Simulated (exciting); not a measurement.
# SrHfO3: the O K edge from the Bethe–Salpeter equation

Aim: the O K absorption edge of SrHfO3 with the electron–hole interaction treated explicitly, and what each term of the kernel does.

Method: X-ray absorption, core-level Bethe-Salpeter equation, exchange and statically screened direct term, Tamm-Dancoff, all-electron LAPW+lo LDA, in exciting sodium.

## Step 1: The starting structure

It takes space group Pm-3m (No. 221, cubic). Conventional cell: a = 4.114 Å, b = 4.114 Å, c = 4.114 Å, α = 90.00°, β = 90.00°, γ = 90.00°. Hf has 6 O at 2.06 Å nearest. Nearest to Sr lie 12 O at 2.91 Å. O has 2 Hf at 2.06 Å and 4 Sr at 2.91 Å nearest. Farther neighbours and most contacts between anions are not listed.

As a file:

```cif
data_structure
_symmetry_space_group_name_H-M 'P 1'
_symmetry_Int_Tables_number 1
_cell_length_a 4.1138
_cell_length_b 4.1138
_cell_length_c 4.1138
_cell_angle_alpha 90.000
_cell_angle_beta 90.000
_cell_angle_gamma 90.000
_cell_volume 69.62
loop_
_atom_site_label
_atom_site_type_symbol
_atom_site_fract_x
_atom_site_fract_y
_atom_site_fract_z
_atom_site_occupancy
Hf1 Hf 0.00000 0.00000 0.00000 1
Sr2 Sr 0.50000 0.50000 0.50000 1
O3 O 0.00000 0.00000 0.50000 1
O4 O 0.00000 0.50000 0.00000 1
O5 O 0.50000 0.00000 0.00000 1
```

Differences between curves are given as r.m.s. difference over r.m.s. height.

## Step 2: Ground state

The species files are the program's own, with muffin-tin radii set in the input.

Input file input.xml:

```
<input>
  <title>SrHfO3</title>
  <structure speciespath="." autormt="false" epslat="1.0e-5">
    <crystal>
      <basevect>7.7739553301 0.0000000000 0.0000000000</basevect>
      <basevect>0.0000000000 7.7739553301 0.0000000000</basevect>
      <basevect>0.0000000000 0.0000000000 7.7739553301</basevect>
    </crystal>
    <species speciesfile="Hf.xml" rmt="2.186">
      <atom coord="0.0000000000 0.0000000000 0.0000000000"/>
    </species>
    <species speciesfile="Sr.xml" rmt="2.404">
      <atom coord="0.5000000000 0.5000000000 0.5000000000"/>
    </species>
    <species speciesfile="O.xml" rmt="1.585">
      <atom coord="0.0000000000 0.0000000000 0.5000000000"/>
      <atom coord="0.0000000000 0.5000000000 0.0000000000"/>
      <atom coord="0.5000000000 0.0000000000 0.0000000000"/>
    </species>
  </structure>
  <groundstate do="fromscratch" xctype="LDA_PW" ngridk="4 4 4" rgkmax="7" gmaxvr="14" nempty="8" swidth="0.001" maxscl="100" epsengy="1e-5"/>
</input>
```

Run with:

```console
OMP_NUM_THREADS=1 mpirun -n 2 exciting
```

Numbers of over 12 decimals in the logs are rounded to 6 here.

Output:

```text
EXCITING SODIUM started
********************************************************************************
* Ground-state run starting from atomic densities                              *
********************************************************************************
+ Starting initialization                                                      +
[... lattice and species ...]
 Spin treatment                             :    spin-unpolarised
 Number of Bravais lattice symmetries       :      48
[...]
+ Self-consistent loop stopped                                                 +
 STATE.OUT is written
********************************************************************************
* Groundstate module stopped                                                   *
********************************************************************************
 Total time spent (seconds)                 :        83.03
- CAUTION! Warnings have been written in file WARNING.OUT !                    -
| EXCITING SODIUM stopped                                                      =
[key lines of the parts left out:]
Total energy                               :    -18489.84546235
Fermi energy                               :         0.28664818
```

The job ended after 84 s (2 MPI ranks of Arm Neoverse V2, shared host).

The warnings file holds hints only, no warning.

The mesh shows a gap of 3.63 eV. Core levels (Dirac, from the valence top):

| atom | level | energy (eV) |
| --- | --- | --- |
| O | 1s1/2 | -499.8 |

## Step 3: A richer basis for the empty states

Each species file gets more local orbitals, built from u and its energy derivative at 0.15 Ha and u at 0.9 Ha.

input.xml is that of step 2.

Input file SPECIES.xml, added lines:

```
<lo l="L">  <!-- L = 0, 1, 2, and 3 from Cs on -->
  <wf matchingOrder="0" trialEnergy="0.1500" searchE="false"/>
  <wf matchingOrder="1" trialEnergy="0.1500" searchE="false"/>
  <wf matchingOrder="0" trialEnergy="0.9000" searchE="false"/>
</lo>
```

Run with:

```console
OMP_NUM_THREADS=1 mpirun -n 2 exciting
```

Output:

```text
EXCITING SODIUM started
********************************************************************************
* Ground-state run starting from atomic densities                              *
********************************************************************************
+ Starting initialization                                                      +
[... lattice and species ...]
 Spin treatment                             :    spin-unpolarised
 Number of Bravais lattice symmetries       :      48
[...]
+ Self-consistent loop stopped                                                 +
 STATE.OUT is written
********************************************************************************
* Groundstate module stopped                                                   *
********************************************************************************
 Total time spent (seconds)                 :        88.48
- CAUTION! Warnings have been written in file WARNING.OUT !                    -
| EXCITING SODIUM stopped                                                      =
[key lines of the parts left out:]
Total energy                               :    -18489.84675822
Fermi energy                               :         0.28689727
```

Elapsed: 90 s, on 2 MPI ranks.

Against the first ground state the total energy moves by -7 meV an atom and the gap by 0.00 eV.

## Step 4: Screening, kernels and BSE for O atom 3

The absorber has 2 Hf at 2.06 Å (linear, site symmetry 4/mmm).

input.xml, as its differences from that of step 3:

```diff
@@ -20,3 +20,20 @@
   </structure>
-  <groundstate do="fromscratch" xctype="LDA_PW" ngridk="4 4 4" rgkmax="7" gmaxvr="14" nempty="8" swidth="0.001" maxscl="100" epsengy="1e-5"/>
+  <groundstate do="skip" xctype="LDA_PW" ngridk="4 4 4" rgkmax="7" gmaxvr="14" nempty="8" swidth="0.001" maxscl="100" epsengy="1e-5"/>
+  <xs xstype="BSE" ngridk="4 4 4" ngridq="4 4 4" vkloff="0.097 0.273 0.493" rgkmax="7" nempty="39" gqmax="3" lmaxapwwf="5" lmaxemat="2" broad="0.01654" tevout="true">
+    <energywindow intv="18.057 19.674" points="439"/>
+    <screening screentype="full" nempty="61"/>
+    <BSE xas="true" xasspecies="3" xasatom="1" xasedge="K" bsetype="singlet" nstlxas="1 35"/>
+    <qpointset>
+      <qpoint>0 0 0</qpoint>
+    </qpointset>
+    <plan>
+      <doonly task="xsgeneigvec"/>
+      <doonly task="writepmatxs"/>
+      <doonly task="scrgeneigvec"/>
+      <doonly task="scrwritepmat"/>
+      <doonly task="screen"/>
+      <doonly task="scrcoulint"/>
+      <doonly task="exccoulint"/>
+    </plan>
+  </xs>
 </input>
```

Input file input.xml for the last start (plan only):

```
  <plan>
    <doonly task="bse"/>
  </plan>
```

Run with:

```console
OMP_NUM_THREADS=1 mpirun -n 2 exciting
OMP_NUM_THREADS=2 exciting
```

Output:

```text
| EXCITING SODIUM started for task xsgeneigvec ( 301)                          =
One-shot GS runs for BSE calculations
One-shot GS runs for k+qmt/2 grids
Info(xsgeneigvec): Generating eigenvectors for Q-point      1
Info(xsgeneigvec): Generation of eigenvectors finished
| EXCITING SODIUM started for task writepmatxs ( 320)                          =
Info(writepmatxs): Momentum matrix elements finished
| EXCITING SODIUM started for task scrgeneigvec ( 401)                         =
One-shot GS runs for BSE calculations
One-shot GS runs for k+qmt/2 grids
[...]
Info(setup_bse_block): Setting up RR part of hamiltonian
Info(setup_bse_block): Singlet spin state
Info(bse): Diagonalizing RR Hamiltonian (TDA)
Info(bse): Invoking Lapack routine ZHEEVR
      4480 eigen solutions found in the interval:
         i1=       1 i2=    4480
Info(bse): Writing excition energies and oscillator strengths to text file.
Info(makespectrum_dist): Making spectrum using formula for coupling with time reversed AR basis.
Info(makespectrum_dist): Using formalism for vanishing momentum transfer.
Info(writederived): Writing quantities derived from the macroscopic dielectric function.
Info(bselauncher): Spectrum finished for iqmt=  1
Info(bselauncher): All done for BSE type singlet
```

Run time: 34 min. Hardware: 2 MPI ranks.

Wall time by task: xsgeneigvec 31 s, writepmatxs 12 s, scrgeneigvec 28 s, scrwritepmat 7.4 s, screen 5.5 min, scrcoulint 13 min, exccoulint 13 min, bse 63 s.

The O K spectrum of O atom 3 (energy from the Kohn–Sham onset, core level to the lowest empty state found on the meshes used, 503.36 eV; the ground-state mesh sets it, and the shifted mesh has its lowest transition 0.20 eV above it; Im ε scaled to the maximum of the singlet run; cut below the end of the band set):

| E (eV) | Im ε |
| --- | --- |
| -4.0 | 0.02 |
| -3.5 | 0.03 |
| -3.0 | 0.03 |
| -2.5 | 0.04 |
| -2.0 | 0.06 |
| -1.5 | 0.10 |
| -1.0 | 0.18 |
| -0.5 | 0.41 |
| 0.0 | 0.74 |
| 0.5 | 0.89 |
| 1.0 | 0.91 |
| 1.5 | 0.55 |
| 2.0 | 0.43 |
| 2.5 | 0.40 |
| 3.0 | 0.36 |
| 3.5 | 0.33 |
| 4.0 | 0.29 |
| 4.5 | 0.33 |
| 5.0 | 0.43 |
| 5.5 | 0.35 |
| 6.0 | 0.32 |
| 6.5 | 0.31 |
| 7.0 | 0.40 |
| 7.5 | 0.50 |
| 8.0 | 0.39 |
| 8.5 | 0.35 |
| 9.0 | 0.28 |
| 9.5 | 0.21 |
| 10.0 | 0.18 |
| 10.5 | 0.14 |
| 11.0 | 0.11 |
| 11.5 | 0.10 |
| 12.0 | 0.10 |
| 12.5 | 0.10 |
| 13.0 | 0.11 |
| 13.5 | 0.14 |
| 14.0 | 0.22 |
| 14.5 | 0.25 |
| 15.0 | 0.21 |
| 15.5 | 0.19 |
| 16.0 | 0.17 |
| 16.5 | 0.13 |
| 17.0 | 0.11 |
| 17.5 | 0.11 |
| 18.0 | 0.11 |
| 18.5 | 0.10 |
| 19.0 | 0.09 |
| 19.5 | 0.09 |
| 20.0 | 0.07 |
| 20.5 | 0.06 |
| 21.0 | 0.06 |
| 21.5 | 0.08 |
| 22.0 | 0.09 |
| 22.5 | 0.09 |

Maxima (height): 0.8 eV (1.00), 4.9 eV (0.43), 7.4 eV (0.51) and 14.4 eV (0.26).

The Hamiltonian has 4480 rows. The lowest groups of eigenvalues and the brightest ones, on the scale above (the program counts from the shifted mesh's onset, 0.20 eV higher). Core spinors bring spin-forbidden partners, so dark means forbidden by spin or by symmetry, and the shifted mesh splits states that symmetry would keep together:

| energy (eV) | states within 10 meV | relative strength |
| --- | --- | --- |
| -0.419 | 4 | 0.0037 |
| -0.370 | 2 | 4.0e-4 |
| -0.265 | 2 | dark |
| -0.195 | 1 | dark |
| -0.176 | 1 | 0.78 |
| -0.141 | 1 | dark |
| -0.122 | 1 | 0.81 |
| 0.156 | 4 | 0.30 |
| 0.805 | 1 | 1.00 |
| 0.875 | 1 | 0.80 |
| 4.942 | 1 | 0.72 |
| 7.341 | 3 | 0.92 |

## Step 5: Independent particles

input.xml, as its differences from that of step 4:

```diff
@@ -24,3 +24,3 @@
     <screening screentype="full" nempty="61"/>
-    <BSE xas="true" xasspecies="3" xasatom="1" xasedge="K" bsetype="singlet" nstlxas="1 35"/>
+    <BSE xas="true" xasspecies="3" xasatom="1" xasedge="K" bsetype="IP" nstlxas="1 35"/>
     <qpointset>
@@ -29,9 +29,3 @@
     <plan>
-      <doonly task="xsgeneigvec"/>
-      <doonly task="writepmatxs"/>
-      <doonly task="scrgeneigvec"/>
-      <doonly task="scrwritepmat"/>
-      <doonly task="screen"/>
-      <doonly task="scrcoulint"/>
-      <doonly task="exccoulint"/>
+      <doonly task="bse"/>
     </plan>
```

Run with:

```console
OMP_NUM_THREADS=2 exciting
```

Output:

```text
| EXCITING SODIUM started for task bse ( 445)                                  =
Info(bselauncher): Init time:    2.014979
Info(bselauncher): Setting up and diagonalizing BSE Hamiltonian.
Info(bselauncher): Using momentum transfer vectors from list :   1 to  1
Info(bselauncher): Distributing qmt-points over   1 processes.
Info(bselauncher): BSE type: IP
Info(bselauncher): Momentum transfer list index: iqmt=  1
Info(bselauncher): Momentum transfer: vqmtl=   0.000   0.000   0.000
Info(bse): Inspecting occupations...
Info(setranges_modxs): Number of non-reduced k-points:       64
[...]
highest unoccupied state:  62
  Opening gap with a scissor of:      0.000/H      0.000/eV
Info(select_transitions): Number of participating transitions:    4480
Info(bse): Selecting transitions...
Info(bse):bsegap (eV):   503.555803
Info(bse): IP requested, nothing much to do
Info(bse): Writing excition energies and oscillator strengths to text file.
Info(makespectrum_dist): Making spectrum using formula for coupling with time reversed AR basis.
Info(makespectrum_dist): Using formalism for vanishing momentum transfer.
Info(writederived): Writing quantities derived from the macroscopic dielectric function.
Info(bselauncher): Spectrum finished for iqmt=  1
Info(bselauncher): All done for BSE type IP
```

Run time: 3 s. Hardware: 2 threads.

Maxima (height): 2.5 eV (0.54), 4.3 eV (0.58), 10.0 eV (0.60) and 16.9 eV (0.29). Against the singlet run the r.m.s. difference is 77 %. Moving the earlier curve by +2.7 eV leaves 34 %. The highest maximum lies at 10.0 eV (0.60), against 0.8 eV (1.00).

## Step 6: Exchange alone

input.xml, as its differences from that of step 5:

```diff
@@ -24,3 +24,3 @@
     <screening screentype="full" nempty="61"/>
-    <BSE xas="true" xasspecies="3" xasatom="1" xasedge="K" bsetype="IP" nstlxas="1 35"/>
+    <BSE xas="true" xasspecies="3" xasatom="1" xasedge="K" bsetype="RPA" nstlxas="1 35"/>
     <qpointset>
```

Run with:

```console
OMP_NUM_THREADS=2 exciting
```

Output:

```text
| EXCITING SODIUM started for task bse ( 445)                                  =
Info(bselauncher): Init time:    2.013293
Info(bselauncher): Setting up and diagonalizing BSE Hamiltonian.
Info(bselauncher): Using momentum transfer vectors from list :   1 to  1
Info(bselauncher): Distributing qmt-points over   1 processes.
Info(bselauncher): BSE type: RPA
Info(bselauncher): Momentum transfer list index: iqmt=  1
Info(bselauncher): Momentum transfer: vqmtl=   0.000   0.000   0.000
Info(bse): Inspecting occupations...
Info(setranges_modxs): Number of non-reduced k-points:       64
[...]
Info(setup_bse_block): Setting up RR part of hamiltonian
Info(setup_bse_block): Using RPA approximation
Info(bse): Diagonalizing RR Hamiltonian (TDA)
Info(bse): Invoking Lapack routine ZHEEVR
      4480 eigen solutions found in the interval:
         i1=       1 i2=    4480
Info(bse): Writing excition energies and oscillator strengths to text file.
Info(makespectrum_dist): Making spectrum using formula for coupling with time reversed AR basis.
Info(makespectrum_dist): Using formalism for vanishing momentum transfer.
Info(writederived): Writing quantities derived from the macroscopic dielectric function.
Info(bselauncher): Spectrum finished for iqmt=  1
Info(bselauncher): All done for BSE type RPA
```

Run time: 62 s. Hardware: 2 threads.

Maxima (height): 2.5 eV (0.51), 4.3 eV (0.58), 10.0 eV (0.60) and 16.9 eV (0.29). The spectrum differs from the independent-particle run by 4 % r.m.s.

[end of part 1 of 2]

[Banner, clock and machine lines of the logs are left out without a mark of their own.]

[Logs are printed without paths, hosts, clocks, repeated set-up lines and the standing remarks that a program may print on its own settings, such as how far it seeks lower states.]

[Hosts, paths, dates, database ids (printed as entryN), source tags and the programs' standing remarks are cut or masked in the printed files.]
